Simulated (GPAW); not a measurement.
**Bands by layer and vacuum level of the (211) face of bcc K (8-atom slab)**

How far below the vacuum do the levels of the (211) face of bcc K (8-atom slab) lie, and where along the normal do they sit?

Method: DFT, PBEsol, PAW datasets of GPAW, plane waves, scalar-relativistic, in GPAW 26.7.0.

## (1) The starting structure

The cell holds 8 atoms: 8 K. Cell: a = 8.665 Å, b = 11.683 Å, c = 27.932 Å, α = 90.0°, β = 90.0°, γ = 160.7°. It derives from K. How the cell was made: stoichiometric; both faces alike. Regions: L1, 1 atom (1 K); L2, 1 atom (1 K); L3, 1 atom (1 K); mid, 2 atoms (2 K); rest, 3 atoms (3 K). Vacuum lies along c.

As a file:

```
K
1.0
     8.66468    0.00000    0.00000
   -11.02778    3.85892    0.00000
     0.00000    0.00000   27.93168
K
8
Direct
  0.08333 0.08333 0.76729
  0.75000 0.25000 0.69092
  0.41667 0.41667 0.61455
  0.08333 0.58333 0.53818
  0.75000 0.75000 0.46182
  0.41667 0.91667 0.38545
  0.08333 0.08333 0.30908
  0.75000 0.25000 0.23271
```

## (2) Relaxing the atoms

Levels and vacuum steps follow bond lengths, so the atoms are relaxed first. 2 atoms are held to stand for the bulk.

File run.py:

```python
import json
import numpy as np
from ase import Atoms
from ase.parallel import paropen
from gpaw import GPAW, PW, FermiDirac, Mixer, MixerDif, setup_paths
from ase.constraints import FixAtoms
from ase.optimize import BFGS

setup_paths.insert(0, '.')
atoms = Atoms(['K', 'K', 'K', 'K', 'K', 'K', 'K', 'K'],
              cell=[[8.664682, 0.0, 0.0], [-11.027777, 3.858918, 0.0], [0.0, 0.0, 27.931681]],
              scaled_positions=[[0.083333, 0.083333, 0.767289], [0.75, 0.25, 0.690921], [0.416667, 0.416667, 0.614553], [0.083333, 0.583333, 0.538184], [0.75, 0.75, 0.461816], [0.416667, 0.916667, 0.385447], [0.083333, 0.083333, 0.309079], [0.75, 0.25, 0.232711]],
              pbc=(True, True, True))
params = dict(mode=PW(420),
              xc='PBEsol',
              kpts={'size': (10, 10, 1), 'gamma': True},
              occupations=FermiDirac(0.05),
              nbands=-8,
              maxiter=200,
              txt='gs.txt',
              mixer=Mixer(0.05, 8, 80))
atoms.set_constraint(FixAtoms([3, 4]))
atoms.calc = calc = GPAW(**params)
opt = BFGS(atoms, trajectory='relax.traj', logfile='relax.log')
done = opt.run(fmax=0.03, steps=45)
atoms.get_potential_energy()
ef = calc.get_fermi_level()
nk, ns = len(calc.get_ibz_k_points()), calc.get_number_of_spins()
out = dict(free=atoms.get_potential_energy(force_consistent=True), ef=ef, nel=calc.get_number_of_electrons(), cell=atoms.cell[:], frac=atoms.get_scaled_positions(wrap=False),
           eig=[[calc.get_eigenvalues(k, s) for k in range(nk)] for s in range(ns)], forces=atoms.get_forces(apply_constraint=False), done=bool(done))
out['v'] = calc.get_electrostatic_potential().mean(axis=(0, 1))
with paropen('out.json', 'w') as f:
    json.dump(out, f, default=lambda a: a.tolist())
```

The run is started by

```console
> gpaw-setup -f PBEsol K > setup.log
> OMP_NUM_THREADS=1 mpirun -n 4 gpaw python run.py > run.log
```

Log:

```text
__  _  _
 | _ |_)|_||  |
 |__||  | ||/\| - 26.7.0

units:  Angstrom and eV
cores:  4
OpenMP: True

Versions:

Paths:

Git-hashes:

OMP_NUM_THREADS: 1

Environment variables:
  GPAW_CPUPY:          False
  GPAW_DEBUG:          False
  GPAW_MPI_BACKEND:    cgpaw
  GPAW_MPI_OPTIONS:    None
  GPAW_NO_C_EXTENSION: False
  GPAW_NO_GPU_MPI:     False
  GPAW_TRACE:          False
  GPAW_USE_GPUS:       False

Input parameters:
  mode=PW(ecut=420.0),
  kpts=MonkhorstPack(size=(10, 10, 1), gamma=True),
  maxiter=200,
  mixer=Pulay(name='pulay', nmaxold=8, beta=0.05, weight=80, sigma=0.015, g_ss=None),
  nbands=-8,
  occupations=Occupations(name='fermi-dirac', width=0.05, fixmagmom=False),
  xc=XC(name='PBEsol')

Diagonalizing LCAO Hamiltonian
Converting LCAO to pw mode

                       K

                                 K

                     K

          K

                    K

         K

                       K

                                 K

Atoms  # Å, Bohr magnetons
|   | symbol |         x |        y |         z |    initial magnetic moments |
|---|--------|-----------|----------|-----------|-----------------------------|
| 0 |      K | -0.196924 | 0.321575 | 21.431672 | ( 0.0000,  0.0000,  0.0000) |
| 1 |      K |  3.741567 | 0.964730 | 19.298585 | ( 0.0000,  0.0000,  0.0000) |
| 2 |      K | -0.984624 | 1.607884 | 17.165498 | ( 0.0000,  0.0000,  0.0000) |
| 3 |      K | -5.710812 | 2.251034 | 15.032384 | ( 0.0000,  0.0000,  0.0000) |
| 4 |      K | -1.772321 | 2.894189 | 12.899297 | ( 0.0000,  0.0000,  0.0000) |
| 5 |      K | -6.498512 | 3.537343 | 10.766183 | ( 0.0000,  0.0000,  0.0000) |
| 6 |      K | -0.196924 | 0.321575 |  8.633096 | ( 0.0000,  0.0000,  0.0000) |
| 7 |      K |  3.741567 | 0.964730 |  6.500009 | ( 0.0000,  0.0000,  0.0000) |

Unit cell  # Å
| periodic |          x |        y |         z |   lengths |     angles |
|----------|------------|----------|-----------|-----------|------------|
|      yes |   8.664682 | 0.000000 |  0.000000 |  8.664682 |  90.000000 |
|      yes | -11.027777 | 3.858918 |  0.000000 | 11.683455 |  90.000000 |
|      yes |   0.000000 | 0.000000 | 27.931681 | 27.931681 | 160.713675 |

Number of symmetries: 1
Symmetry operations  # r_c * U_cc + t_c -> r_c
|   | kind |            matrix            |
|---|------|------------------------------|
| 0 |  E   |  1, 0, 0,  0, 1, 0,  0, 0, 1 |

BZ-sampling:
  Number of BZ points: 100
  Number of IBZ points: 52

  Monkhorst-Pack size: [10, 10, 1]
  Monkhorst-Pack shift: [0.05, 0.05, 0.0]

K-points  # in reciprocal-cell coordinates
|     |                                coordinates |     weight |
|-----|--------------------------------------------|------------|
|   0 | (  0.00000000,   0.00000000,   0.00000000) | 0.01000000 |
|   1 | (  0.00000000,   0.10000000,   0.00000000) | 0.02000000 |
|   2 | (  0.00000000,   0.20000000,   0.00000000) | 0.02000000 |
|   3 | (  0.00000000,   0.30000000,   0.00000000) | 0.02000000 |
|   4 | (  0.00000000,   0.40000000,   0.00000000) | 0.02000000 |
|   5 | (  0.00000000,   0.50000000,   0.00000000) | 0.01000000 |
|   6 | (  0.10000000,  -0.40000000,   0.00000000) | 0.02000000 |
|   7 | (  0.10000000,  -0.30000000,   0.00000000) | 0.02000000 |
|   8 | (  0.10000000,  -0.20000000,   0.00000000) | 0.02000000 |
|   9 | (  0.10000000,  -0.10000000,   0.00000000) | 0.02000000 |
| ... |                                            |            |
|  51 | (  0.50000000,   0.50000000,   0.00000000) | 0.01000000 |

Plane wave coefficients: 18359
Cutoff: 420.0 eV

Spin-components: 1 (collinear spins)
Bands:           44
Projectors:      40
Spin-degeneracy: 2
Datatype:        complex128

  Storage: CPU
  Wave functions: 672_086_272 bytes (168_021_568 per core)
  Projectors: 336_043_136 bytes (84_010_784 per core)

Parallelization:
  kpt:    4
  domain: 1
  band:   1

Density:
  Valence electrons: 72.0
  Components: 1
  Grid points: [ 42  56 135]
  Charge: 0.0  # |e|

Potential:
  Grid points: [ 42  56 135]

species:
  K:
    name:    Potassium
    Z:       19.0
    valence: 9
    core:    10
    charge:  0.0  # [|e|]
    compensation charges:
      type: gauss
      rc: 0.35  # [Å]
      lmax: 2
    cutoffs:
      filter: 1.91  # [Å]
      core: 1.27  # [Å]
    projectors
    | kind |    occ | energy [eV] | rcut [Å] |
    |------|--------|-------------|----------|
    |   3s |  2.000 |     -35.262 |    1.122 |
    |   4s |  1.000 |      -2.301 |    1.122 |
    |   3p |  6.000 |     -18.797 |    1.106 |
    |    p |        |       8.414 |    1.106 |
    |    d |        |       0.000 |    0.937 |

    Using partial waves for K as LCAO basis

Reference energy: -130883.404471  # eV

eigensolver:
  PPCG
  Converge bands: occupied
  niter=2

density mixing:
  Pulay-Mixer
  Linear mixing parameters: 0.05
  Old densities: 8
  Fourier metric: weight=80, sigma=0.015

occupation numbers:
  Fermi-Dirac:
    width: 0.0500  # eV

poisson solver:
  ecut: 3360.0  # eV

xc functional:
  name: PBEsol with 2 nearest neighbor stencil

Initialization done in: 8.789 s

convergence criteria:
- Maximum [total energy] change in last 3 cyles: 0.0005 eV / valence electron
- Maximum integral of absolute [dens]ity change: 0.0001 electrons / valence electron
- Maximum integral of absolute [eigenst]ate change: 4e-08 eV^2 / valence electron
maximum number of iterations: 200

SCF iterations
|iter     |     time |      energy | eigst |  dens |
|---------|----------|-------------|-------|-------|
|iter:   1|       0s |  -11.482415 | -0.14 |       |
|iter:   2|      18s |  -11.214959 | -1.85 | -1.23 |
|iter:   3|      36s |  -10.160289 | -1.69 | -1.27 |
|iter:   4|      54s |   -9.625893 | -1.54 | -1.47 |
|iter:   5|      72s |   -9.612584 | -3.43 | -1.68 |
|iter:   6|      90s |   -9.657774 | -2.53 | -1.71 |
|iter:   7|     109s |   -9.643836 | -3.72 | -1.91 |
|iter:   8|     127s |   -9.632575c| -3.96 | -2.05 |
|iter:   9|     145s |   -9.631312c| -4.51 | -2.56 |
|iter:  10|     163s |   -9.631032c| -5.21 | -3.00 |
|iter:  11|     181s |   -9.631151c| -5.27 | -3.13 |
|iter:  12|     199s |   -9.631146c| -6.58 | -3.47 |
|iter:  13|     216s |   -9.631164c| -7.28 | -3.54 |
|iter:  14|     234s |   -9.631192c| -6.73 | -3.69 |
|iter:  15|     251s |   -9.631192c| -7.79c| -4.17c|

Converged in 15 steps
SCF loop duration: 267.641 s (17.843 s/step)
Energy contributions relative to reference atoms: (reference = -130883.404471)

Energy contributions:
  Kinetic:         -26.918730
  Coulomb:          31.286296
  Zero:             -5.208096
  External:          0.000000
[...]
|         37 |         0.392 |     0.000 |
|         38 |         0.557 |     0.000 |
|         39 |         0.583 |     0.000 |
|         40 |         0.717 |     0.000 |
|         41 |         0.756 |     0.000 |
|         42 |         1.127 |     0.000 |
[...]
No gap
No difference between direct/indirect transitions

Forces  # eV/Ang
|        x |        y |        z |
|----------|----------|----------|
| -0.01395 |  0.02262 | -0.04276 |  # K    0
|  0.01499 | -0.02448 |  0.01345 |  # K    1
| -0.00081 |  0.00149 |  0.01156 |  # K    2
| -0.00002 | -0.00015 |  0.00474 |  # K    3
| -0.00010 |  0.00017 | -0.00451 |  # K    4
|  0.00103 | -0.00153 | -0.01146 |  # K    5
| -0.01510 |  0.02450 | -0.01369 |  # K    6
|  0.01384 | -0.02262 |  0.04250 |  # K    7

Force computation time: 0.987  # s

                       K

                                 K

                     K

          K

                    K

         K

                       K

                                 K

Atoms  # Å, Bohr magnetons
|   | symbol |         x |        y |         z |    initial magnetic moments |
|---|--------|-----------|----------|-----------|-----------------------------|
| 0 |      K | -0.197123 | 0.321898 | 21.431061 | ( 0.0000,  0.0000,  0.0000) |
| 1 |      K |  3.741781 | 0.964380 | 19.298777 | ( 0.0000,  0.0000,  0.0000) |
| 2 |      K | -0.984635 | 1.607905 | 17.165663 | ( 0.0000,  0.0000,  0.0000) |
| 3 |      K | -5.710812 | 2.251034 | 15.032384 | ( 0.0000,  0.0000,  0.0000) |
| 4 |      K | -1.772321 | 2.894189 | 12.899297 | ( 0.0000,  0.0000,  0.0000) |
| 5 |      K | -6.498497 | 3.537321 | 10.766019 | ( 0.0000,  0.0000,  0.0000) |
| 6 |      K | -0.197140 | 0.321925 |  8.632900 | ( 0.0000,  0.0000,  0.0000) |
| 7 |      K |  3.741765 | 0.964406 |  6.500617 | ( 0.0000,  0.0000,  0.0000) |

Unit cell  # Å
| periodic |          x |        y |         z |   lengths |     angles |
|----------|------------|----------|-----------|-----------|------------|
|      yes |   8.664682 | 0.000000 |  0.000000 |  8.664682 |  90.000000 |
|      yes | -11.027777 | 3.858918 |  0.000000 | 11.683455 |  90.000000 |
|      yes |   0.000000 | 0.000000 | 27.931681 | 27.931681 | 160.713675 |

Initialization done in: 2.689 s

convergence criteria:
- Maximum [total energy] change in last 3 cyles: 0.0005 eV / valence electron
- Maximum integral of absolute [dens]ity change: 0.0001 electrons / valence electron
- Maximum integral of absolute [eigenst]ate change: 4e-08 eV^2 / valence electron
maximum number of iterations: 200

SCF iterations
|iter     |     time |      energy | eigst |  dens |
|---------|----------|-------------|-------|-------|
|iter:   1|     270s |   -9.631294c| -6.12 |       |
|iter:   2|     288s |   -9.631294c| -7.80c| -4.31c|

Converged in 2 steps
SCF loop duration: 33.128 s (16.564 s/step)
Energy contributions relative to reference atoms: (reference = -130883.404471)

Energy contributions:
  Kinetic:         -26.982000
  Coulomb:          31.338620
  Zero:             -5.198142
  External:          0.000000
  Xc:               -8.760478
  Entropy:          -0.058586
  Spinorbit:         0.000000
  ----------------------------
  Free energy:      -9.660587
  Extrapolated:     -9.631294

dipole moment: (-19.927589, -9.676977, -0.001039)  # |e|*Ang

Fermi level: -0.155
Eigenvalues  # (at kpt = [0.000, 0.000, 0.000])
| band index |      eig [eV] | occ [0-2] |
|------------|---------------|-----------|
[...]
|        ... |               |           |
[...]
No gap
No difference between direct/indirect transitions

Forces  # eV/Ang
|        x |        y |        z |
|----------|----------|----------|
| -0.01303 |  0.02112 | -0.03658 |  # K    0
|  0.01422 | -0.02323 |  0.01446 |  # K    1
| -0.00090 |  0.00162 |  0.00758 |  # K    2
| -0.00007 | -0.00005 | -0.00422 |  # K    3
| -0.00005 |  0.00007 |  0.00351 |  # K    4
|  0.00112 | -0.00165 | -0.00762 |  # K    5
| -0.01434 |  0.02323 | -0.01362 |  # K    6
|  0.01293 | -0.02111 |  0.03726 |  # K    7

Force computation time: 0.997  # s

                       K

                                 K

                     K

          K

                    K

         K

                       K

                                 K

Atoms  # Å, Bohr magnetons
|   | symbol |         x |        y |         z |    initial magnetic moments |
|---|--------|-----------|----------|-----------|-----------------------------|
| 0 |      K | -0.199049 | 0.325022 | 21.425629 | ( 0.0000,  0.0000,  0.0000) |
| 1 |      K |  3.743883 | 0.960948 | 19.300902 | ( 0.0000,  0.0000,  0.0000) |
| 2 |      K | -0.984767 | 1.608144 | 17.166806 | ( 0.0000,  0.0000,  0.0000) |
| 3 |      K | -5.710812 | 2.251034 | 15.032384 | ( 0.0000,  0.0000,  0.0000) |
| 4 |      K | -1.772321 | 2.894189 | 12.899297 | ( 0.0000,  0.0000,  0.0000) |
| 5 |      K | -6.498332 | 3.537078 | 10.764871 | ( 0.0000,  0.0000,  0.0000) |
| 6 |      K | -0.199258 | 0.325358 |  8.630892 | ( 0.0000,  0.0000,  0.0000) |
| 7 |      K |  3.743677 | 0.961285 |  6.506142 | ( 0.0000,  0.0000,  0.0000) |

Unit cell  # Å
| periodic |          x |        y |         z |   lengths |     angles |
|----------|------------|----------|-----------|-----------|------------|
|      yes |   8.664682 | 0.000000 |  0.000000 |  8.664682 |  90.000000 |
|      yes | -11.027777 | 3.858918 |  0.000000 | 11.683455 |  90.000000 |
|      yes |   0.000000 | 0.000000 | 27.931681 | 27.931681 | 160.713675 |

Initialization done in: 2.701 s

convergence criteria:
- Maximum [total energy] change in last 3 cyles: 0.0005 eV / valence electron
- Maximum integral of absolute [dens]ity change: 0.0001 electrons / valence electron
- Maximum integral of absolute [eigenst]ate change: 4e-08 eV^2 / valence electron
maximum number of iterations: 200

SCF iterations
|iter     |     time |      energy | eigst |  dens |
|---------|----------|-------------|-------|-------|
|iter:   1|     307s |   -9.632249c| -4.18 |       |
|iter:   2|     325s |   -9.632248c| -5.91 | -3.60 |
|iter:   3|     342s |   -9.632246c| -7.07 | -3.65 |
|iter:   4|     360s |   -9.632240c| -6.27 | -3.70 |
|iter:   5|     378s |   -9.632241c| -7.50c| -3.87 |
|iter:   6|     395s |   -9.632241c| -6.47 | -3.94 |
|iter:   7|     404s |   -9.632240c| -7.65c| -4.27c|

Converged in 7 steps
SCF loop duration: 112.072 s (16.010 s/step)
Energy contributions relative to reference atoms: (reference = -130883.404471)

Energy contributions:
  Kinetic:         -26.928707
  Coulomb:          31.292952
  Zero:             -5.197803
  External:          0.000000
  Xc:               -8.769420
  Entropy:          -0.058522
  Spinorbit:         0.000000
  ----------------------------
  Free energy:      -9.661501
  Extrapolated:     -9.632240

dipole moment: (-20.056617, -9.592774, -0.001538)  # |e|*Ang

Fermi level: -0.155
Eigenvalues  # (at kpt = [0.000, 0.000, 0.000])
| band index |      eig [eV] | occ [0-2] |
|------------|---------------|-----------|
[...]
|        ... |               |           |
[...]
|         36 |        -0.140 |     0.844 |
|         37 |         0.392 |     0.000 |
|         38 |         0.559 |     0.000 |
|         39 |         0.583 |     0.000 |
|         40 |         0.716 |     0.000 |
|         41 |         0.754 |     0.000 |
|         42 |         1.130 |     0.000 |
|         43 |         1.211 |     0.000 |

No gap
No difference between direct/indirect transitions

Forces  # eV/Ang
|        x |        y |        z |
|----------|----------|----------|
| -0.00820 |  0.01331 | -0.02243 |  # K    0
|  0.00858 | -0.01404 |  0.00583 |  # K    1
| -0.00063 |  0.00111 |  0.00393 |  # K    2
|  0.00002 | -0.00019 |  0.00052 |  # K    3
| -0.00012 |  0.00020 |  0.00029 |  # K    4
|  0.00074 | -0.00114 | -0.00415 |  # K    5
| -0.00866 |  0.01407 | -0.00713 |  # K    6
|  0.00814 | -0.01331 |  0.02171 |  # K    7

Force computation time: 0.975  # s
```

It took 7.2 min on 4 MPI ranks of Intel Xeon 6975P-C (Granite Rapids), shared host.

Step by step:

```csv
step,energy less that of the first step (eV),largest force (eV/Å)
1,0.0000,0.0503
2,-0.0001,0.0447
3,-0.0010,0.0273
```

Final coordinates:

```xyz
8
Lattice="8.6647 0.0000 0.0000 -11.0278 3.8589 0.0000 0.0000 0.0000 27.9317" Properties=species:S:1:pos:R:3
K    -0.1990    0.3250   21.4256
K     3.7439    0.9609   19.3009
K    -0.9848    1.6081   17.1668
K    -5.7108    2.2510   15.0324
K    -1.7723    2.8942   12.8993
K    -6.4983    3.5371   10.7649
K    -0.1993    0.3254    8.6309
K     3.7437    0.9613    6.5061
```

This step gave:

```
free energy               : -9.662 eV
Fermi energy              : -0.1553 eV
work function, upper face : 2.231 eV
work function, lower face : 2.231 eV
```

First to last step the energy falls by 0.001 eV; the largest move, 0.007 Å, is that of K8 and 1 other atom alike.

(Continued in part 2 of 3.)

[Logs are printed without paths, hosts, clocks, repeated set-up lines and the standing remarks that a program may print on its own settings, such as how far it seeks lower states.]

[Hosts, paths, dates, database ids (printed as entryN), source tags and the programs' standing remarks are cut or masked in the printed files.]

[Maps of the electrostatic potential energy from the unnamed code leave out the sawtooth potential of an applied field or a dipole correction, so their vacuum need not be flat; work functions include it.]
